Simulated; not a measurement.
# Bilayer T-TaS2: surface electronic structure, part 2 of 3

Wanted: the bands by layer, the work function or ionisation potential, and valence spectra of bilayer T-TaS2. The plain 1×1 cell leaves out the charge-density wave that the real sheet forms. Spin–orbit coupling is left out of the bands unless a step names it.

DFT, LDA, plane-wave PAW, default files, scalar-relativistic.

So far, work function, upper face (eV): step 3 (relaxing the atoms) 5.36.

## 4. Bands by layer (continued)

The DOS has structure finer than the step of the table below, so its rows give means over 0.5 eV, whole bins alone (the curve runs from -16.9 to 3.58 eV). Peaks (eV: height): total -13.12: 7.40, -5.22: 5.82, -3.62: 7.44, -2.52: 6.13; S 3p -5.22: 3.98, -4.62: 3.66, -3.92: 4.64, -2.52: 4.92; Ta 5d -3.62: 2.69, 1.88: 2.46, 2.77: 3.00, 3.38: 3.88; S 3s -13.03: 5.76; Ta 6p* -5.22: 0.143, -4.62: 0.126, -2.52: 0.159, 1.77: 0.137.

* holds the states left over by the projection beside any projected weight of its own. The DOS by E, zero at the Fermi level; means over each step; values in states/eV/cell:

```csv
E (eV),total,S 3p,Ta 5d,S 3s,Ta 6p*,Ta 6s
-16.0,0,0,0,0,0,0
-15.5,0.00503,5.5e-5,0,0.00282,5.3e-6,0.00214
-15.0,0.372,0.00764,8.3e-4,0.213,0.00105,0.149
-14.5,0.951,0.0339,0.00720,0.571,0.00585,0.332
-14.0,1.20,0.0537,0.0385,0.794,0.0118,0.303
-13.5,3.67,0.108,0.487,2.75,0.0336,0.287
-13.0,6.44,0.139,1.01,5.04,0.0628,0.179
-12.5,3.28,0.0661,0.269,2.84,0.0448,0.0548
-12.0,0.0782,0.00169,0.00245,0.0721,0.00124,4.5e-4
-11.5,0,0,0,0,0,0
-11.0,0,0,0,0,0,0
-10.5,0,0,0,0,0,0
-10.0,0,0,0,0,0,0
-9.5,0,0,0,0,0,0
-9.0,0,0,0,0,0,0
-8.5,0,0,0,0,0,0
-8.0,0,0,0,0,0,0
-7.5,0.0282,0.0164,0.00773,2.9e-4,2.6e-4,0.00349
-7.0,1.03,0.598,0.279,0.0288,0.0105,0.110
-6.5,2.12,1.27,0.551,0.0756,0.0254,0.199
-6.0,3.17,1.97,0.818,0.126,0.0410,0.215
-5.5,4.76,3.15,1.15,0.189,0.0943,0.172
-5.0,4.51,3.12,1.07,0.126,0.106,0.0915
-4.5,4.21,2.68,1.21,0.156,0.0902,0.0794
-4.0,6.33,3.99,1.90,0.253,0.114,0.0744
-3.5,6.49,3.96,2.16,0.215,0.120,0.0458
-3.0,4.04,2.97,0.750,0.174,0.112,0.0358
-2.5,5.01,3.99,0.697,0.149,0.131,0.0400
-2.0,3.40,2.80,0.439,0.0714,0.0824,0.0129
-1.5,2.54,1.91,0.534,0.0289,0.0590,0.00510
-1.0,1.25,0.573,0.612,0.0248,0.0314,0.0102
-0.5,1.92,0.794,1.03,0.0247,0.0550,0.0102
0.0,2.67,0.843,1.70,0.0264,0.0904,0.0119
0.5,2.19,0.689,1.41,0.0145,0.0692,0.0105
1.0,2.89,1.06,1.71,0.0149,0.0942,0.0207
1.5,2.71,0.897,1.67,0.0146,0.0988,0.0309
2.0,2.91,0.741,1.99,0.0172,0.109,0.0450
2.5,2.69,0.438,2.08,0.0132,0.100,0.0601
3.0,3.25,0.429,2.52,0.0186,0.163,0.121
```

Sums over each group's atoms; a table of it gives point samples, which can step over narrow peaks. The DOS of the group by E, zero at the Fermi level; 7 of 10 lines; values in states/eV:

```csv
E (eV),other layers: S 3p,layer 1: S 3p,layer 3: S 3p,layer 2: Ta 5d,other layers: Ta 5d,other layers: S 3s,layer 1: S 3s
-16,0,0,0,0,0,0,0
-15,0.00328,0.00183,0.00145,3.4e-4,3.4e-4,0.102,0.0340
-14,0.0271,0.0106,0.0166,0.0176,0.0176,0.392,0.152
-13,0.0726,0.0339,0.0387,0.536,0.536,2.66,1.33
-12,1.7e-4,5.9e-5,1.1e-4,1.5e-4,1.5e-4,0.00687,0.00355
-11,0,0,0,0,0,0,0
-10,0,0,0,0,0,0,0
-9,0,0,0,0,0,0,0
-8,0,0,0,0,0,0,0
-7,0.303,0.114,0.188,0.142,0.142,0.0144,0.00979
-6,1.03,0.338,0.691,0.432,0.432,0.0654,0.0325
-5,1.51,0.892,0.619,0.489,0.489,0.0547,0.0317
-4,2.08,1.22,0.858,0.970,0.970,0.138,0.0911
-3,1.47,0.671,0.803,0.364,0.364,0.0871,0.0295
-2,1.35,0.660,0.686,0.205,0.205,0.0350,0.0149
-1,0.257,0.131,0.126,0.291,0.291,0.0121,0.00625
0,0.421,0.220,0.201,0.857,0.857,0.0133,0.00602
1,0.549,0.276,0.273,0.891,0.891,0.00737,0.00177
2,0.377,0.200,0.177,1.04,1.04,0.00905,0.00363
3,0.191,0.107,0.0845,1.16,1.16,0.00776,0.00443
```

This run's widths, added to any smearing of the DOS itself: Gaussian 0.3 eV, Lorentzian 0.1 eV. The intensity by binding energy, zero at the Fermi level; values in % of the maximum within 13 eV:

```csv
binding energy (eV),150 eV,600 eV,1486.7 eV,5414.7 eV
-1,0.510,0.437,0.433,0.363
0,11.0,14.2,17.4,15.7
1,15.8,15.3,16.4,14.1
2,59.2,34.6,23.2,14.8
3,68.1,44.3,33.8,24.5
4,93.1,68.7,61.2,48.7
5,69.9,47.0,38.3,29.1
6,44.3,33.6,29.4,24.0
7,14.2,11.0,9.94,8.46
8,0.734,0.562,0.498,0.418
9,0.441,0.355,0.321,0.283
10,0.421,0.367,0.344,0.320
11,0.665,0.627,0.604,0.590
12,4.68,4.53,4.35,4.34
13,98.9,102,102,103
14,18.5,18.3,17.8,19.2
15,4.91,4.91,4.79,5.59
16,0.359,0.350,0.340,0.352
```

Maxima picked by a test of local sharpness, so broad peaks and shoulders can be missing; peaks within 0.45 eV of a curve's cut are left out. Valence peaks, by row:

```csv
photon energy (eV),binding energy (eV),height (% of the maximum within 13 eV),main shell,its share (%)
150,13.05,100.7,S 3s,94.33
150,5.25,80.07,S 3p,91.67
150,4.7,70.93,S 3p,90.31
150,3.8,100,S 3p,89.39
150,2.55,87.91,S 3p,94.43
150,0.4,19.97,S 3p,83.65
600,13.05,104.5,S 3s,85.49
600,5.3,55.04,S 3p,62.61
600,4.7,51.01,S 3p,59.18
600,3.7,76.78,S 3p,54.21
600,2.55,51.61,S 3p,75.69
600,0.3,23.17,Ta 5d,64.35
1487,13.05,104.9,S 3s,78.8
1487,6,29.45,Ta 5d,59.65
1487,5.3,45.63,Ta 5d,58.28
1487,4.65,44.37,Ta 5d,61.95
1487,3.7,71.14,Ta 5d,67.95
1487,2.5,35.37,S 3p,49.15
1487,1.65,21.64,S 3p,49.18
1487,0.3,27.45,Ta 5d,85.37
5415,13.05,105,S 3s,78.75
5415,6.05,24.14,Ta 5d,70.46
5415,5.35,35.22,Ta 5d,72.78
5415,4.65,35.04,Ta 5d,75.98
5415,3.65,57.34,Ta 5d,81.92
5415,2.5,23.39,Ta 5d,62.6
5415,1.5,14.66,Ta 5d,76.55
5415,0.25,24.59,Ta 5d,92.83
```

From the Fermi level. Table of planar mean, electrostatic potential by z:

```csv
z (Å),"planar mean, electrostatic potential (eV)"
0,5.36
1,5.36
2,5.36
3,5.36
4,5.36
5,5.35
6,5.19
7,1.19
8,-8.04
9,-14.1
10,-8.72
11,-7.36
12,3.46
13,-3.67
14,-7.61
15,-17.3
16,-7.22
17,-4.83
18,4.80
19,5.34
20,5.36
21,5.36
22,5.36
23,5.36
24,5.36
```

The intensity has structure finer than the step of the table below, so its rows give means over 1 eV, whole bins alone (the curve runs from -16.9 to 1.38 eV). Peaks (eV: height): S K-beta -3.7: 99.9; S K-beta, E along x -3.6: 102; S K-beta, E along y -3.6: 102; S K-beta, E along z -2.7: 111; S L2,3 -13.0: 99.9.

Shapes are the site's partial DOS without matrix elements, which overweights lines from ligand s bands. Intensity against emission energy less the core level's binding energy, zero at the Fermi level; means over each step; values in % of the unpolarised maximum:

```csv
emission energy less the core level's binding energy (eV),S K-beta,"S K-beta, E along x","S K-beta, E along y","S K-beta, E along z","S L2,3",Ta L-beta5
-16,0.435,0.414,0.414,0.477,0.228,12.7
-15,0.888,0.789,0.789,1.09,5.53,17.3
-14,2.10,1.96,1.96,2.38,25.3,22.8
-13,3.04,2.61,2.61,3.89,84.4,26.4
-12,1.51,1.29,1.29,1.94,15.2,26.3
-11,1.18,1.15,1.15,1.23,0.338,25.6
-10,1.56,1.56,1.56,1.55,0.134,27.4
-9,2.46,2.50,2.50,2.39,0.0792,33.1
-8,5.41,5.65,5.65,4.93,0.0685,43.8
-7,22.4,23.8,23.8,19.5,0.758,59.6
-6,56.1,57.1,57.1,53.9,2.73,77.8
-5,80.8,81.9,81.9,78.7,3.36,93.0
-4,93.2,92.4,92.4,94.7,4.53,99.4
-3,91.9,86.4,86.4,103,3.82,94.6
-2,73.2,69.5,69.5,80.6,1.72,82.8
-1,32.6,32.7,32.7,32.0,0.580,69.6
0,14.5,13.4,13.4,15.5,0.292,55.2
```

Shapes are the site's partial DOS without matrix elements, which overweights lines from ligand s bands. Emission peaks, by row:

```csv
line,energy (eV),height (%)
S K-beta,-5.05,82.1
S K-beta,-3.7,100
S K-beta,-2.65,90.74
"S K-beta, E along x",-5.15,85.13
"S K-beta, E along x",-3.65,102.6
"S K-beta, E along y",-5.15,85.13
"S K-beta, E along y",-3.65,102.6
"S K-beta, E along z",-3.95,97.5
"S K-beta, E along z",-2.7,111.6
"S L2,3",-13.05,100
"S L2,3",-3.9,5.132
Ta L-beta5,-3.95,100
```

The broadened DOS, unweighted empty DOS by E, zero at the Fermi level; read off at these points:

```csv
E (eV),"broadened DOS, unweighted empty DOS (states/eV/cell)"
-0.93,3.3e-5
-0.82,2.2e-4
-0.62,0.00594
-0.53,0.0229
-0.42,0.0732
-0.23,0.435
-0.12,0.819
-0.03,1.32
0.17,2.21
0.28,2.39
0.38,2.38
0.57,2.20
0.68,2.23
0.78,2.38
0.97,2.77
1.07,2.87
1.27,2.83
1.38,2.77
1.48,2.77
1.68,2.92
1.77,3.00
1.88,2.99
2.08,2.69
2.17,2.51
2.27,2.43
2.48,2.66
2.58,2.88
2.67,3.07
2.88,3.23
2.98,3.32
```

Recipe: projected DOS times atomic cross section and asymmetry factor (linear light, 54.7° from the polarisation), occupied states only, Fermi edge at 300 K, a Lorentzian width of 0.1 eV growing by 0 eV per eV of binding energy, and a resolution of 0.3 eV. Each atom is damped by exp[−depth/(λ cos θ)], θ = 45° from the normal, λ from the universal curve. The files freeze Ta 4f, so the spectra stop above those lines. Curves are cut 10 eV under the photon energy, above any shell that the free atom's threshold puts out of reach, or at the lower edge of the window: 16.9 eV at 150 eV, 16.9 eV at 600 eV, 16.9 eV at 1486.7 eV and 16.9 eV at 5414.7 eV. A star in tables and legends marks shells that hold the states left over by the projection (1.1 % of the filled ones), a stand-in for orbitals that the files don't project on. Matrix elements of the solid and inelastic losses aren't modelled, nor non-dipole terms, which matter above 3 keV.

How the area divides among the shells (%):

```csv
shell,150 eV,600 eV,1486.7 eV,5414.7 eV
S 3s,26.3,31.4,32.3,37.4
S 3p,69.3,41.7,20.8,7.5
Ta 6s,0.4,0.8,1.3,3.6
Ta 5d,3.9,26.0,45.4,50.9
```

Regions along c: top from 14.6 to 20.9 Å, middle from 11.1 to 13.3 Å. The middle region lies between layers and holds no atom.

States with weight above 0.08 nearest the zero at K of the zone, within the window kept, -7.2 to 3.9 eV (levels that the program groups as degenerate share a row):

```csv
E (eV),"weight, total","weight, top","weight, middle"
-5.37,2.00,0.96,0.00
-5.25,1.00,0.08,0.16
-4.09,2.00,0.50,0.63
-3.55,1.00,0.48,0.00
-3.54,1.00,0.47,0.00
-3.03,2.00,0.37,0.52
1.34,1.00,0.29,0.23
1.68,2.00,0.74,0.14
1.86,2.00,0.75,0.04
1.99,1.00,0.34,0.09
```

States with weight above 0.08 nearest the zero at Γ of the zone, within the window kept, -7.2 to 3.9 eV (levels that the program groups as degenerate share a row):

```csv
E (eV),"weight, total","weight, top","weight, middle"
-3.68,2.00,0.63,0.10
-3.64,2.00,0.65,0.08
-3.33,1.00,0.30,0.21
-1.90,1.00,0.30,0.19
-0.45,2.00,0.50,0.32
-0.30,2.00,0.53,0.26
0.10,1.00,0.34,0.09
0.26,2.00,0.71,0.03
0.29,2.00,0.68,0.04
0.82,1.00,0.24,0.25
```

States with weight above 0.08 nearest the zero at M of the zone, within the window kept, -7.2 to 3.9 eV (levels that the program groups as degenerate share a row):

```csv
E (eV),"weight, total","weight, top","weight, middle"
-2.75,1.00,0.22,0.33
-2.66,1.00,0.32,0.17
-1.80,1.00,0.28,0.15
-1.54,1.00,0.26,0.12
-1.44,1.00,0.33,0.10
-1.06,1.00,0.30,0.13
3.01,1.00,0.43,0.00
3.01,1.00,0.43,0.00
3.50,1.00,0.34,0.09
3.67,1.00,0.38,0.02
```

The largest force component on a free atom is 0.092 eV/Å. The relaxation held a dispersion term that this run leaves out, so the two needn't agree; the term doesn't enter the levels. At the Fermi level the DOS is 2.69 states/eV a cell, and on the broadened curves Ta 5d holds 63 % of the total there.

## 5. Before relaxation

The unrelaxed cell shows how much of the result comes from relaxation.

input.yaml

```yaml
crystal:
  lattice:
    - [3.381812469, 0.0, 0.0]
    - [-1.690906234, 2.928735509, 0.0]
    - [0.0, 0.0, 24.3797108301]
  atoms:
    - { symbol: S, position: [0.333333333, 0.666666667, 0.692367147] }
    - { symbol: Ta, position: [0.666666667, 0.333333333, 0.630242032] }
    - { symbol: S, position: [0.0, 0.0, 0.56807223] }
    - { symbol: S, position: [0.666666667, 0.333333333, 0.43192777] }
    - { symbol: Ta, position: [0.0, 0.0, 0.369757968] }
    - { symbol: S, position: [0.333333333, 0.666666667, 0.307632853] }
kpoints:
  mp_grid: { grid: [12, 12, 1] }
scf:
  occupations: { method: fermi_dirac, width: 0.05 }
  n_extra_bands: 8
hamiltonian:
  xc: lda
  pseudopotentials: { kind: paw }
output:
  forces: true
  write_potential: true
  volumetric_format: []
  efg: { contact_densities: true }
  dos:
    projected: true
    de: 0.05
    e_range: [-30, 12]
    method: { smearing: { sigma: 0.15, scheme: gaussian } }
  eigenstates:
    kpoints:
      - [0.33333333, 0.33333333, 0.0]
      - [0.31666667, 0.31666667, 0.0]
      - [0.3, 0.3, 0.0]
      - [0.28333333, 0.28333333, 0.0]
      - [0.26666667, 0.26666667, 0.0]
      - [0.25, 0.25, 0.0]
      # [... 40 more points ...]
      - [0.36666667, 0.26666667, 0.0]
      - [0.35, 0.3, 0.0]
    e_range: [-8.0, 4.0]
    unfold:
      supercell_matrix: [[1, 0, 0], [0, 1, 0], [0, 0, 1]]
      layers:
        axis: 3
        edges: [0.143562, 0.400843, 0.453395, 0.546605, 0.599157, 0.856438]
```

On the command line:

```bash
> dft run input.yaml --threads 2 --pin off --max-ram 4096MiB --backend cpu --events-out ev --progress --plain --runs-dir out
```

It took 14 s on 2 threads of Intel Xeon Platinum 8259CL at 2.50GHz (Skylake/Cascade Lake), shared host; peak memory 0.64 GiB; 26 s of CPU time.

Numbers from this step:

| Property | Result |
| --- | --- |
| free energy | -22849.6612 eV |
| energy at zero smearing | -22849.6483 eV |
| smearing term TS | 0.02585 eV |
| Fermi energy | 2.121 eV |
| share of occupied states in no projected shell | 0.0112 of the occupied states in the window |
| DOS at the Fermi level | 3.171 states/eV/cell |
| work function, upper face | 5.314 eV |
| work function, lower face | 5.314 eV |

A(k,E), total over k along the path and E. Zero: Fermi level.

Ten even steps from '0' (0.08 eV⁻¹) to '9' (6.08 eV⁻¹), each cell a mean:
```
133112321000000001246543446631
741100123100000125652100011378
665321113321012465210000000136
134654444554335621000000000231
000134445689786310000000002310
000001112224753342100000022000
000000000013741113332111220000
000000000137574111123344200000
000000122462125542111122100000
000013435652224557754444200000
001232135532112522354333432100
234321444212221131112343465432
875347642111211143222211135578
666884234456765446545665567766
125654432343334322444455555521
344224544310001244453345443343
965567653100000124433321123469
454442123221112233342100001244
011100001223232210013210012321
000000000001110000000233332100
000000000000000000000011100000
000000000000000000000000000000
```
Columns: k along the path (Å⁻¹) from 0 to 2.93; rows upwards: E (eV) from -7.7 to 2.34.

Peaks of A(k,E) at the labelled points: for each region the eleven nearest the zero at most, each over 6 % of that point's highest, and the highest may be left out; weight and spread sum the levels within three half widths or 0.3 eV, so near peaks share levels. Peaks of the spectral function, the first 40 of 52 rows:

```csv
point,weight on,E (eV),A (1/eV),weight near the peak,rms spread of levels (eV)
K,total,-5.28,7.913,6,0.102
K,total,-3.58,6.726,6,0.167
K,total,1.6,6.46,6,0.193
K,top,-5.26,2.478,1.825,0.097
K,top,-3.54,2.35,1.897,0.145
K,top,1.28,1.973,2.441,0.195
K,top,1.6,2.586,2.441,0.195
K,middle,-5.34,0.334,0.246,0.104
K,middle,-3.66,0.924,0.774,0.186
K,middle,1.58,0.413,0.294,0.105
Γ,total,-6.34,2.008,2,0.194
Γ,total,-6,2.03,2,0.194
Γ,total,-3.92,6.517,4,0.004
Γ,total,-2.92,2.048,1,0
Γ,total,-2.16,1.982,1,0
Γ,total,-0.76,6.868,4,0.017
Γ,total,0.04,7.481,5,0.112
Γ,top,-6.34,0.695,0.72,0.193
Γ,top,-6,0.758,0.72,0.193
Γ,top,-3.92,2.391,1.472,0.004
Γ,top,-2.92,0.634,0.299,0
Γ,top,-2.16,0.629,0.316,0
Γ,top,-0.76,1.907,1.07,0.017
Γ,top,0.04,3.026,2.031,0.106
Γ,middle,-6.36,0.325,0.28,0.185
Γ,middle,-6.02,0.227,0.28,0.185
Γ,middle,-3.9,0.115,0.058,0.004
Γ,middle,-2.92,0.382,0.224,0
Γ,middle,-2.16,0.282,0.156,0
Γ,middle,-0.76,0.341,0.203,0.017
Γ,middle,0.32,0.222,0.236,0.225
Γ,middle,0.66,0.237,0.214,0.185
M,total,-6.72,3.166,2,0.037
M,total,-4.78,3.727,3,0.204
M,total,-3.94,4.525,4,0.194
M,total,-2.76,3.565,2,0.026
M,total,-1.96,3.529,2,0.033
M,total,-1.06,3.136,2,0.064
M,total,2.32,3.624,4,0.263
M,top,-6.72,1.005,0.635,0.037
```

The DOS has structure finer than the step of the table below, so its rows give means over 1 eV, whole bins alone (the curve runs from -16.5 to 3.38 eV). Peaks (eV: height): total -13.0: 10.1, -5.0: 7.94, -3.8: 11.2, -2.6: 6.97; S 3p -5.0: 5.64, -3.8: 6.84, -2.6: 5.75, -2.0: 4.12; Ta 5d -3.8: 3.87, 1.6: 3.07, 2.2: 4.39, 2.6: 4.48; S 3s -13.0: 8.16; Ta 6s -14.3: 0.419, -13.9: 0.427, -13.5: 0.417, 2.6: 0.358.

* holds the states left over by the projection beside any projected weight of its own. The DOS by E, zero at the Fermi level; means over each step; values in states/eV/cell:

```csv
E (eV),total,S 3p,Ta 5d,S 3s,Ta 6s,Ta 6p*
-16,0,0,0,0,0,0
-15,0.146,0.00323,1.1e-4,0.0844,0.0582,2.3e-4
-14,1.27,0.0434,0.0228,0.832,0.365,0.00874
-13,6.27,0.103,0.808,5.08,0.210,0.0514
-12,0.314,0.00519,0.0143,0.287,0.00242,0.00392
-11,0,0,0,0,0,0
-10,0,0,0,0,0,0
-9,0,0,0,0,0,0
-8,0,0,0,0,0,0
-7,0.373,0.212,0.100,0.00646,0.0504,0.00434
-6,2.72,1.59,0.692,0.136,0.269,0.0347
-5,5.28,3.58,1.28,0.156,0.151,0.113
-4,7.23,4.55,2.28,0.219,0.0592,0.119
-3,4.47,3.51,0.677,0.136,0.0399,0.107
-2,3.63,3.06,0.430,0.0506,0.0108,0.0741
-1,1.18,0.490,0.622,0.0227,0.0128,0.0297
0,2.73,0.735,1.87,0.0281,0.0195,0.0833
1,3.02,0.976,1.92,0.00760,0.0221,0.0971
2,3.98,0.699,3.08,0.0114,0.0900,0.0973
```

(Part 2 of 3 ends here.)

[Logs are printed without paths, hosts, clocks, repeated set-up lines and the standing remarks that a program may print on its own settings, such as how far it seeks lower states.]

[Hosts, paths, dates, database ids (printed as entryN), source tags and the programs' standing remarks are cut or masked in the printed files.]

[Maps of the electrostatic potential energy from the program leave out the sawtooth potential of an applied field or a dipole correction, so their vacuum need not be flat; work functions include it.]
